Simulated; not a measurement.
**Ru_Mg (+1) in a 54-atom cell of MgO (Fm-3m)**

One charge state (+1) of a substitutional impurity in MgO (Fm-3m), run in a cell of 54 host atoms with 1 Mg taken out and 1 Ru put in.

Calculated with an electronic-structure code; plane-wave PAW DFT, r2SCAN; relaxation and single points of a defect supercell at fixed charge in a uniform background.

## Step 1: Starting point

The cell holds 54 atoms: 26 Mg, 27 O and 1 Ru. Its edges and angles: a = 8.925 Å, b = 8.925 Å, c = 8.925 Å, α = 60.0°, β = 60.0°, γ = 60.0°. It derives from MgO (space group Fm-3m). Nearest the centre at fractional (0.667, 0.667, 0.333): Ru51 at 0.00 Å, O28 at 2.10 Å, O32 at 2.10 Å, O44 at 2.10 Å, O50 at 2.10 Å, O46 at 2.10 Å, O34 at 2.10 Å, Mg35 at 2.98 Å. The cell carries charge +1.

Known beforehand: the electronic dielectric constant, 3.24, and the static one, 10.37, from a response run on this crystal (DFPT, PBEsol) at that run's own cell.

The cell's shortest repeat is 8.9 Å.

The total moment is held at 3 μB.

## Step 2: Relaxation, r2SCAN

Random displacements of about 0.05 Å break the site symmetry at the start, so that the relaxation can reach a distorted minimum if there is one. Forces are taken at one point at (¼, ¼, ¼). The cell holds 1 electron fewer than the neutral one, with a uniform background that keeps it neutral on the whole. The moment is locked at 3 μB to get this spin state; other moments, where tried, are runs of their own.

File qp1_M3.relax/input.yaml:

```yaml
crystal:
  lattice:
    - [0.0, 6.31124291, 6.31124291]
    - [6.31124291, 0.0, 6.31124291]
    - [6.31124291, 6.31124291, 0.0]
  atoms:
    - { symbol: Mg, position: [0.0, 0.0, 0.0] }
    - { symbol: O, position: [0.16666667, 0.16666667, 0.16666667] }
    - { symbol: Mg, position: [0.0, 0.0, 0.33333333] }
    - { symbol: O, position: [0.16666667, 0.16666667, 0.5] }
    - { symbol: Mg, position: [0.0, 0.0, 0.66666667] }
    - { symbol: O, position: [0.16666667, 0.16666667, 0.83333333] }
    - { symbol: Mg, position: [0.0, 0.33333333, 0.0] }
    - { symbol: O, position: [0.16666667, 0.5, 0.16666667] }
    - { symbol: Mg, position: [0.0, 0.33333333, 0.33333333] }
    - { symbol: O, position: [0.16666667, 0.5, 0.5] }
    - { symbol: Mg, position: [0.0, 0.33333333, 0.66666667] }
    - { symbol: O, position: [0.16666667, 0.5, 0.83333333] }
    - { symbol: Mg, position: [0.0, 0.66666667, 0.0] }
    - { symbol: O, position: [0.16666667, 0.83333333, 0.16666667] }
    - { symbol: Mg, position: [0.0, 0.66666667, 0.33333333] }
    - { symbol: O, position: [0.16666667, 0.83333333, 0.5] }
    - { symbol: Mg, position: [0.0, 0.66666667, 0.66666667] }
    - { symbol: O, position: [0.16666667, 0.83333333, 0.83333333] }
    - { symbol: Mg, position: [0.33333333, 0.0, 0.0] }
    - { symbol: O, position: [0.5, 0.16666667, 0.16666667] }
    - { symbol: Mg, position: [0.33333333, 0.0, 0.33333333] }
    - { symbol: O, position: [0.5, 0.16666667, 0.5] }
    - { symbol: Mg, position: [0.33333333, 0.0, 0.66666667] }
    - { symbol: O, position: [0.5, 0.16666667, 0.83333333] }
    - { symbol: Mg, position: [0.33333333, 0.33333333, 0.0] }
    - { symbol: O, position: [0.5, 0.5, 0.16666667] }
    - { symbol: Mg, position: [0.33333333, 0.33333333, 0.33333333] }
    - { symbol: O, position: [0.5, 0.5, 0.5] }
    - { symbol: Mg, position: [0.33333333, 0.33333333, 0.66666667] }
    - { symbol: O, position: [0.5, 0.5, 0.83333333] }
    - { symbol: Mg, position: [0.33333333, 0.66666667, 0.0] }
    - { symbol: O, position: [0.5, 0.83333333, 0.16666667] }
    - { symbol: Mg, position: [0.33333333, 0.66666667, 0.33333333] }
    - { symbol: O, position: [0.5, 0.83333333, 0.5] }
    - { symbol: Mg, position: [0.33333333, 0.66666667, 0.66666667] }
    - { symbol: O, position: [0.5, 0.83333333, 0.83333333] }
    - { symbol: Mg, position: [0.66666667, 0.0, 0.0] }
    - { symbol: O, position: [0.83333333, 0.16666667, 0.16666667] }
    - { symbol: Mg, position: [0.66666667, 0.0, 0.33333333] }
    - { symbol: O, position: [0.83333333, 0.16666667, 0.5] }
    - { symbol: Mg, position: [0.66666667, 0.0, 0.66666667] }
    - { symbol: O, position: [0.83333333, 0.16666667, 0.83333333] }
    - { symbol: Mg, position: [0.66666667, 0.33333333, 0.0] }
    - { symbol: O, position: [0.83333333, 0.5, 0.16666667] }
    - { symbol: Mg, position: [0.66666667, 0.33333333, 0.33333333] }
    - { symbol: O, position: [0.83333333, 0.5, 0.5] }
    - { symbol: Mg, position: [0.66666667, 0.33333333, 0.66666667] }
    - { symbol: O, position: [0.83333333, 0.5, 0.83333333] }
    - { symbol: Mg, position: [0.66666667, 0.66666667, 0.0] }
    - { symbol: O, position: [0.83333333, 0.83333333, 0.16666667] }
    - { symbol: Ru, position: [0.66666667, 0.66666667, 0.33333333], spin: 3.0 }
    - { symbol: O, position: [0.83333333, 0.83333333, 0.5] }
    - { symbol: Mg, position: [0.66666667, 0.66666667, 0.66666667] }
    - { symbol: O, position: [0.83333333, 0.83333333, 0.83333333] }
  host:
    repeats: [3, 3, 3]
    atoms:
      - { symbol: Mg, position: [0.0, 0.0, 0.0] }
      - { symbol: O, position: [0.5, 0.5, 0.5] }
total_charge: 1
basis:
  ecutwfc: 500
  xc_grid: 2
hamiltonian:
  xc: r2scan
  pseudopotentials: { kind: paw, paw: { folder: soft_1 } }
kpoints:
  mp_grid: { grid: [1, 1, 1], shift: [0.25, 0.25, 0.25] }
magnetization:
  spin_polarized: true
  initial_magnetization: 3
  spin_locking: { lock_magnetization: hard }
scf:
  occupations: { method: fixed }
  max_iter: 80
output:
  forces: true
  charged_corrections:
    epsilon: 3.24
    static_epsilon: 10.37
    defect_position: [0.666667, 0.666667, 0.333333]
relax:
  f_tol: 0.02
  max_steps: 80
  random_displacement: { amplitude: 0.05, seed: 7941 }
checkpoint:
  write: "../qp1_M3.relax.run"
  compress: false
  write_wavefunctions: true
  write_every: 100000
```

Run with:

```console
$ dft run input.yaml --threads 4 --pin off --max-ram 15073MiB --backend cpu --events-out ev --progress --plain --runs-dir out
```

Numbers of over 12 decimals in the logs are rounded to 6 here.

Output:

```text
[... repeated set-up lines and file paths are left out, and long positions are rounded to six places ...]
Warning: This run holds its total moment fixed (magnetization.spin_locking.lock_magnetization: hard) and mixes its density by anderson or broyden (scf.mixing.algorithm, typed or taken by auto). [...]
Engine: dft, aarch64-unknown-linux-gnu
Pseudopotentials: kind: paw
Pseudopotential: Mg, paw, valence charge 10, recommended cutoff 500 eV (meta_gga), soft_1/Mg.paw
Pseudopotential: O, paw, valence charge 6, recommended cutoff 500 eV (meta_gga), soft_1/O.paw
Pseudopotential: Ru, paw, valence charge 16, recommended cutoff 500 eV (meta_gga), soft_1/Ru.paw
Functional definition: r2SCAN
  parameter k0 = 0.174
  parameter k1 = 0.065
  parameter a1 = 4.9479
  exchange = r2scan_x(k0 = k0, k1 = k1, a1 = a1)
  correlation = r2scan_c
Crystal: 54 atoms, lattice volume = 502.776 Å³
Basis set: ecut = 500 eV, 12675 PW (Γ), exchange–correlation on 144×144×144 points (8 copies of the dense FFT grid, shifted against one another)
Bands: 274, of which v1, the nominal top of the filled ones, is band 219 counted from 1 (218 counted from 0)
Symmetry: 1 space group operations
k-points: 1
Non-local potential: Mg, projectors of the file, l = 0: 3, l = 1: 2, l = 2: 1
Non-local potential: O, projectors of the file, l = 0: 2, l = 1: 2, l = 2: 1
Non-local potential: Ru, projectors of the file, l = 0: 3, l = 1: 2, l = 2: 2, l = 3: 1
PAW form: soft (Blöchl's): semilocal exchange-correlation on the pseudo side does not see the compensation charge
PAW frozen core: Mg, regenerated for the run's functional (the file was generated under x = pbe(κ = 0.804, μ = 0.219515), c = pbe(β = 0.066725))
PAW frozen core: O, regenerated for the run's functional (the file was generated under x = pbe(κ = 0.804, μ = 0.219515), c = pbe(β = 0.066725))
PAW frozen core: Ru, regenerated for the run's functional (the file was generated under x = pbe(κ = 0.804, μ = 0.219515), c = pbe(β = 0.066725))
PAW one-centre angular grid: Mg, 302 points (default); XC on 224 Gauss nodes
PAW one-centre angular grid: O, 302 points (default); XC on 160 Gauss nodes
PAW one-centre angular grid: Ru, 590 points (default); XC on 160 Gauss nodes
Initial density: superposition of atomic densities (chi_scale 0.1, normalization cell, long waves kept (reshape's long-wave potential 0.22 eV rms))
Starting moments: Σ|m| = 3 μB on 1 of 54 sites
Initial wavefunctions: pseudopotential atomic-orbital guess
Functional: x = r2scan, c = r2scan; τ floored in thin density (d = 2e-4 eV/Å³)
SCF iter   1: F=—  HF=-71416.956263 eV  |F-HF|=—  |Δ(HF+E_count)|=         —  Δρ=5.85e-2 (↑5.85e-2 ↓4.88e-2)  dr2=8.52e1  dr2_τ=9.62e-1  dr2_m=9.25e-1  M=3.000 μB ∫|m|=3.134 μB  β_m=1.20  ethr=3.10e-3  ⟨swp⟩=5.0  Hψ=1574  notcnv=0  defer=99
preconditioner: auto → Resta (q_TF=auto, 2.665 Å⁻¹)  ε∞=3.2  [insulator: Δε(μ)=0.896 eV  Ē_g=16.773 eV  n_scr=168 (ndim 8)  ℏωp=24.6 eV  f_vac=0.000  ε∞_Penn≈3.2]
spin=Collinear: Resta preconditioning applied to the charge; magnetization (m = ρ↑ − ρ↓) channel mixes plain (no charge-response kernel on spin).
SCF iter   2: F=—  HF=-71414.683565 eV  |F-HF|=—  |Δ(HF+E_count)|=    2.27e0  Δρ=3.41e-2 (↑3.35e-2 ↓3.41e-2)  dr2=1.15e1  dr2_τ=5.68e-1  dr2_m=6.29e-1  M=3.000 μB ∫|m|=3.118 μB  β_m=1.20  ethr=3.10e-3  ⟨swp⟩=3.5  Hψ=994  notcnv=0  defer=107  κ⁻¹=1.0e0(r=1)
SCF iter   3: F=—  HF=-71417.078058 eV  |F-HF|=—  |Δ(HF+E_count)|=    2.39e0  Δρ=2.25e-2 (↑2.25e-2 ↓2.24e-2)  dr2=6.04e0  dr2_τ=6.55e-2  dr2_m=4.62e-3  M=3.000 μB ∫|m|=3.178 μB  β_m=1.20  ethr=2.64e-3  ⟨swp⟩=2.5  Hψ=979  notcnv=0  defer=107  κ⁻¹=2.9e-2(r=2)
SCF iter   4: F=—  HF=-71419.380471 eV  |F-HF|=—  |Δ(HF+E_count)|=    2.30e0  Δρ=9.16e-3 (↑9.16e-3 ↓9.11e-3)  dr2=1.11e0  dr2_τ=1.94e-2  dr2_m=1.22e-2  M=3.000 μB ∫|m|=3.192 μB  β_m=1.20  ethr=1.38e-3  ⟨swp⟩=2.0  Hψ=975  notcnv=0  defer=107  κ⁻¹=8.8e-3(r=3)
SCF iter   5: F=—  HF=-71420.209100 eV  |F-HF|=—  |Δ(HF+E_count)|=   8.29e-1  Δρ=5.15e-3 (↑5.15e-3 ↓4.37e-3)  dr2=1.64e-1  dr2_τ=4.49e-3  dr2_m=1.88e-2  M=3.000 μB ∫|m|=3.171 μB  β_m=1.20  ethr=2.54e-4  ⟨swp⟩=2.5  Hψ=855  notcnv=0  defer=107  κ⁻¹=1.0e-3(r=4)
SCF iter   6: F=—  HF=-71420.262989 eV  |F-HF|=—  |Δ(HF+E_count)|=   5.39e-2  Δρ=5.80e-3 (↑5.80e-3 ↓4.27e-3)  dr2=1.89e-1  dr2_τ=3.66e-3  dr2_m=2.03e-2  M=3.000 μB ∫|m|=3.145 μB  β_m=1.20  ethr=3.75e-5  ⟨swp⟩=3.0  Hψ=998  notcnv=0  defer=107  κ⁻¹=2.1e-4(r=5)
SCF iter   7: F=—  HF=-71420.262337 eV  |F-HF|=—  |Δ(HF+E_count)|=   6.53e-4  Δρ=5.79e-3 (↑5.79e-3 ↓4.27e-3)  dr2=1.89e-1  dr2_τ=3.72e-3  dr2_m=2.05e-2  M=3.000 μB ∫|m|=3.146 μB  β_m=1.20  ethr=3.75e-5  ⟨swp⟩=1.0  Hψ=449  notcnv=0  defer=106  κ⁻¹=6.9e-8(r=6)
SCF iter   8: F=—  HF=-71420.260451 eV  |F-HF|=—  |Δ(HF+E_count)|=   1.89e-3  Δρ=3.75e-3 (↑3.75e-3 ↓3.55e-3)  dr2=9.91e-2  dr2_τ=1.82e-3  dr2_m=6.67e-3  M=3.000 μB ∫|m|=3.135 μB  β_m=1.20  ethr=3.75e-5  ⟨swp⟩=3.0  Hψ=860  notcnv=0  defer=107  κ⁻¹=4.9e-8(r=7)
SCF iter   9: F=—  HF=-71420.288032 eV  |F-HF|=—  |Δ(HF+E_count)|=   2.76e-2  Δρ=3.47e-3 (↑3.24e-3 ↓3.47e-3)  dr2=6.33e-2  dr2_τ=2.21e-3  dr2_m=1.78e-2  M=3.000 μB ∫|m|=3.134 μB  β_m=1.20  ethr=2.27e-5  ⟨swp⟩=3.0  Hψ=1050  notcnv=0  defer=107  κ⁻¹=4.4e-8(r=8)
SCF iter  10: F=—  HF=-71420.309971 eV  |F-HF|=—  |Δ(HF+E_count)|=   2.19e-2  Δρ=3.22e-3 (↑2.46e-3 ↓3.22e-3)  dr2=4.93e-2  dr2_τ=1.14e-3  dr2_m=8.14e-3  M=3.000 μB ∫|m|=3.138 μB  β_m=1.20  ethr=1.45e-5  ⟨swp⟩=3.0  Hψ=931  notcnv=0  defer=107  κ⁻¹=7.6e-7(r=8)
SCF iter  11: F=—  HF=-71420.316115 eV  |F-HF|=—  |Δ(HF+E_count)|=   6.14e-3  Δρ=2.97e-3 (↑2.20e-3 ↓2.97e-3)  dr2=4.31e-2  dr2_τ=8.15e-4  dr2_m=5.17e-3  M=3.000 μB ∫|m|=3.144 μB  β_m=1.20  ethr=1.13e-5  ⟨swp⟩=2.0  Hψ=922  notcnv=0  defer=107  κ⁻¹=9.8e-7(r=8)
SCF iter  12: F=—  HF=-71420.324541 eV  |F-HF|=—  |Δ(HF+E_count)|=   8.43e-3  Δρ=1.93e-3 (↑1.93e-3 ↓1.31e-3)  dr2=1.59e-2  dr2_τ=3.40e-4  dr2_m=2.66e-3  M=3.000 μB ∫|m|=3.158 μB  β_m=1.20  ethr=9.86e-6  ⟨swp⟩=3.0  Hψ=1240  notcnv=0  defer=107  κ⁻¹=3.3e-6(r=8)
SCF iter  13: F=—  HF=-71420.329696 eV  |F-HF|=—  |Δ(HF+E_count)|=   5.15e-3  Δρ=1.67e-3 (↑1.67e-3 ↓1.14e-3)  dr2=1.12e-2  dr2_τ=2.78e-4  dr2_m=2.02e-3  M=3.000 μB ∫|m|=3.151 μB  β_m=1.20  ethr=3.64e-6  ⟨swp⟩=3.0  Hψ=858  notcnv=0  defer=107  κ⁻¹=1.2e-5(r=8)
SCF iter  14: F=—  HF=-71420.332119 eV  |F-HF|=—  |Δ(HF+E_count)|=   2.42e-3  Δρ=1.48e-3 (↑1.48e-3 ↓1.09e-3)  dr2=9.49e-3  dr2_τ=1.76e-4  dr2_m=1.40e-3  M=3.000 μB ∫|m|=3.148 μB  β_m=1.20  ethr=2.56e-6  ⟨swp⟩=2.0  Hψ=854  notcnv=0  defer=107  κ⁻¹=4.1e-5(r=8)
[...]
relax step   8: F+E_penalty+E_count = -71421.84244609 eV  Δ(F+E_penalty+E_count) = -2.888e-3 eV  max|allowed force component| = 6.218e-2 eV/Å  Δτ_max = 0.0085 Å  (8 SCF iters, dr2 threshold 6.97e-7 eV, accepted)
relax step   9: F+E_penalty+E_count = -71421.83289117 eV  Δ(F+E_penalty+E_count) = +9.555e-3 eV  max|allowed force component| = 1.089e-1 eV/Å  Δτ_max = 0.0787 Å  (11 SCF iters, dr2 threshold 4.76e-7 eV, rejected (line search))
relax step  10: F+E_penalty+E_count = -71421.84215563 eV  Δ(F+E_penalty+E_count) = +2.905e-4 eV  max|allowed force component| = 7.519e-2 eV/Å  Δτ_max = 0.0280 Å  (12 SCF iters, rejected (line search))
relax step  11: F+E_penalty+E_count = -71421.84299139 eV  Δ(F+E_penalty+E_count) = -5.453e-4 eV  max|allowed force component| = 4.207e-2 eV/Å  Δτ_max = 0.0140 Å  (10 SCF iters, accepted)
relax step  12: F+E_penalty+E_count = -71421.84365985 eV  Δ(F+E_penalty+E_count) = -6.685e-4 eV  max|allowed force component| = 1.810e-2 eV/Å  Δτ_max = 0.0040 Å  (7 SCF iters, dr2 threshold 8.10e-7 eV, accepted)
iter 1 solved again at ethr=4.17e-11 eV; its pass at ethr=3.10e-3 eV (dr2=1.82e-7 eV) is discarded
SCF iter   1: F=—  HF=-71421.843660 eV  |F-HF|=—  |Δ(HF+E_count)|=         —  Δρ=4.88e-6 (↑4.88e-6 ↓4.24e-6)  dr2=1.82e-7  dr2_τ=3.76e-9  dr2_m=3.12e-9  M=3.000 μB ∫|m|=3.148 μB  β_m=1.20  ethr=4.17e-11  ⟨swp⟩=1.0  Hψ=1346  notcnv=0  defer=99
SCF iter   2: F=-71421.843660 eV  HF=-71421.843660 eV  |F-HF|=4.99e-8  |Δ(HF+E_count)|=   4.74e-8  Δρ=3.29e-6 (↑3.29e-6 ↓3.01e-6)  dr2=8.65e-8  dr2_τ=1.91e-9  dr2_m=1.58e-9  M=3.000 μB ∫|m|=3.148 μB  ethr=2.29e-11  ⟨swp⟩=2.0  Hψ=1409  notcnv=0
SCF 13 converged in 2 iterations: F = -71421.843660 eV  dr2 = 8.65e-8
relax step  13: F+E_penalty+E_count = -71421.84365987 eV  Δ(F+E_penalty+E_count) = -2.340e-8 eV  max|allowed force component| = 1.810e-2 eV/Å  Δτ_max = 0.0000 Å  (2 SCF iters, accepted)
NSCF: frozen V_eff on 1 k-points
the band table was solved once a step of the walk had ended and its energy, with any forces and stress, was formed, with the checks that follow a solve (2277 applications of the Hamiltonian). They found nothing against the state; [...]
iter 1 solved again at ethr=1.98e-11 eV; its pass at ethr=3.10e-3 eV (dr2=8.65e-8 eV) is discarded
SCF iter   1: F=—  HF=-71421.843660 eV  |F-HF|=—  |Δ(HF+E_count)|=         —  Δρ=3.29e-6 (↑3.29e-6 ↓3.02e-6)  dr2=8.65e-8  dr2_τ=1.91e-9  dr2_m=1.58e-9  M=3.000 μB ∫|m|=3.148 μB  β_m=1.20  ethr=1.98e-11  ⟨swp⟩=1.0  Hψ=1528  notcnv=0
SCF iter   2: F=-71421.843660 eV  HF=-71421.843660 eV  |F-HF|=2.97e-8  |Δ(HF+E_count)|=   2.77e-8  Δρ=2.31e-6 (↑2.31e-6 ↓2.28e-6)  dr2=4.60e-8  dr2_τ=1.12e-9  dr2_m=9.90e-10  M=3.000 μB ∫|m|=3.148 μB  ethr=1.98e-11  ⟨swp⟩=3.0  Hψ=1378  notcnv=0
SCF 14 converged in 2 iterations: F = -71421.843660 eV  dr2 = 4.60e-8
NSCF: frozen V_eff on 1 k-points
the band table was solved once a step of the walk had ended and its energy, with any forces and stress, was formed, with the checks that follow a solve (1598 applications of the Hamiltonian). They found nothing against the state; [...]
SCF converged after 2 iterations
Stability not checked: this state was not tested for a lower state beside it, because the mixer in use, unlike msr1, does not test its closes by its own steps (another_mixer; see scf.mixing.algorithm and scf.lower_state_search)
Magnetization: 3.0000 μB (220.0000 up, 217.0000 down)
Absolute magnetization: 3.1468 μB (∫|ρ↑−ρ↓|, with the PAW one-centre terms)
Spin contamination: 0.0092 ħ² per cell (⟨S²⟩ above its minimum at these occupations)
Per-site moments (μB) at R_I (Å): [(0.00081532, 0.857879), (0.00123479, 0.853117), (-1.2286079078334727e-5, 0.866925), [... 51 left out ...]
Free energy (F): -71421.843660 eV
Harris-Foulkes:  -71421.843660 eV  (|F-HF|=2.97e-8)
Internal energy: -71421.843660 eV  (E = F + TS)
E sigma→0 (E₀):  -71421.843660 eV
Fermi energy:    10.852338 (↑ 10.853755, ↓ 9.867211) eV
--- Per-component energies (eV) ---
  E_band       = -8249.297401
  E_kinetic    = 6980.334523
  E_local      = -45805.245332  (includes V_loc(G=0)·N_el)
  E_nonlocal   = 6881.501323
  E_hartree    = 15242.013788
  E_xc         = -2791.768062
  E_vxc        = -4023.953209  (∫ρ·V_xc dr)
  E_paw        = -15886.425821  (= ΣΔE_a)
  E_vpaw       = -3024.254908  (= ΣTr[D̂ρ^β])
  E_aug_tail   = 0.008503  (compensation charges beyond the density's cutoff)
  E_vtau       = 258.283339  (kinetic-family band-sum trace: ∫τ·v_τ [+ j·A + Jᵃ·Aᵃ] dr)
  E_ewald      = -36040.407809
  E_core_change = -1.854772  (= ΣΔE_core)
  E_smearing   = -0.000000  (= −TS)
  E_closure    = -0.000000  (closes the sum)
  E_deformation_potential = 18.685917  (in the stress; not in F)
  Σ components = -71421.843660   (vs F -71421.843660, Δ=0.00e0)
--- Forces (eV/Å), atoms counted from 1 ---
  atom   1  Mg    -0.00213004     0.00071919    -0.00636586
  atom   2  O     -0.00122109     0.00693911    -0.00003432
  [... 25 atoms left out ...]
  atom  28  O     -0.00039004    -0.00194664     0.00185601
  [... 3 atoms left out ...]
  atom  32  O     -0.00039504    -0.01280473    -0.00261180
  [... 1 atom left out ...]
  atom  34  O      0.00190969     0.00366142     0.00127035
  atom  35  Mg    -0.00630210    -0.00155569     0.00355902
  [... 8 atoms left out ...]
  atom  44  O     -0.00678421    -0.00101891     0.00038324
  [... 1 atom left out ...]
  atom  46  O     -0.00102755     0.01811744     0.00170891
  atom  47  Mg    -0.00101275    -0.00380729     0.00315310
  [... 2 atoms left out ...]
  atom  50  O     -0.00307836     0.00325715     0.00941407
  atom  51  Ru     0.00334293     0.00054384    -0.00826503
  [... 1 atom left out ...]
  atom  53  Mg    -0.00121810    -0.00039212     0.00009128
  [... 1 atom left out ...]
  max |Σ_I F_I| component: 3.02e-2 eV/Å
--- Charged-cell corrections in eV (Makov–Payne, q = +1.000 e, ε = 10.370) ---
  F (periodic)     = -71421.843660  (uncorrected; the corrections below are reported, never added to it)
  E_corr1          = +0.252188  (monopole, q²α_M/2εL)
  F Makov-Payne    = -71421.591472  (F + E_corr1; no measured alignment; for a localised charge, not one spread in a band: unchecked)
  no potential alignment in this run, which stands beside a crystal: run the host's input off dft write-host-input, and read the two finished runs by dft place-levels (neither reads a slab, a wire or a sheet, whose cell leaves a vacuum)
--- Band table (eV) ---
  k-point 0 ↑: bands = ["-66.9243", "-66.9215", "-66.9037", "-66.9018", [... 266 left out ...] "21.6855", "21.7522", "21.7746", "21.8063"]
  k-point 0 ↓: bands = ["-66.9241", "-66.9214", "-66.9033", "-66.9014", [... 266 left out ...] "21.7413", "21.7826", "21.8134", "21.8950"]
--- Relaxed structure (13 steps of the walk, 11 accepted, 0 SCFs on fresh bases) ---
  F+E_penalty+E_count = -71421.84365987 eV   max|allowed force component| = 1.810e-2 eV/Å
  atoms:
    - { symbol: Mg, position: [0.001807, 0.001324, -0.001745] }
    - { symbol: O, position: [0.172543, 0.161694, 0.165577] }
    [... 25 atoms left out ...]
    - { symbol: O, position: [0.498558, 0.497769, 0.501966] }
    [... 3 atoms left out ...]
    - { symbol: O, position: [0.510139, 0.824890, 0.175358] }
    [... 1 atom left out ...]
    - { symbol: O, position: [0.487744, 0.846608, 0.512249] }
    - { symbol: Mg, position: [0.331308, 0.669518, 0.668827] }
    [... 8 atoms left out ...]
    - { symbol: O, position: [0.846894, 0.487209, 0.153226] }
    [... 1 atom left out ...]
    - { symbol: O, position: [0.824501, 0.508940, 0.490081] }
    - { symbol: Mg, position: [0.664439, 0.329349, 0.670237] }
    [... 2 atoms left out ...]
    - { symbol: O, position: [0.836042, 0.835988, 0.163569] }
    - { symbol: Ru, position: [0.667342, 0.666909, 0.332714] }
    [... 1 atom left out ...]
    - { symbol: Mg, position: [0.661478, 0.672733, 0.670429] }
    [... 1 atom left out ...]
```

The job ended after 5.9 min (4 threads of Arm Neoverse V2, shared host; peak memory 2.5 GiB).

(Continued in part 2 of 2.)

[Logs are printed without paths, hosts, clocks, repeated set-up lines and the standing remarks that a program may print on its own settings, such as how far it seeks lower states.]

[Hosts, paths, dates, database ids (printed as entryN), source tags and the programs' standing remarks are cut or masked in the printed files.]

[A defect's name tells the site on which it was built; relaxed atoms can leave that site.]

[For some hosts the program warned that the k-mesh of the response run may be too coarse for force constants and the static dielectric constant; such warnings are not shown here.]
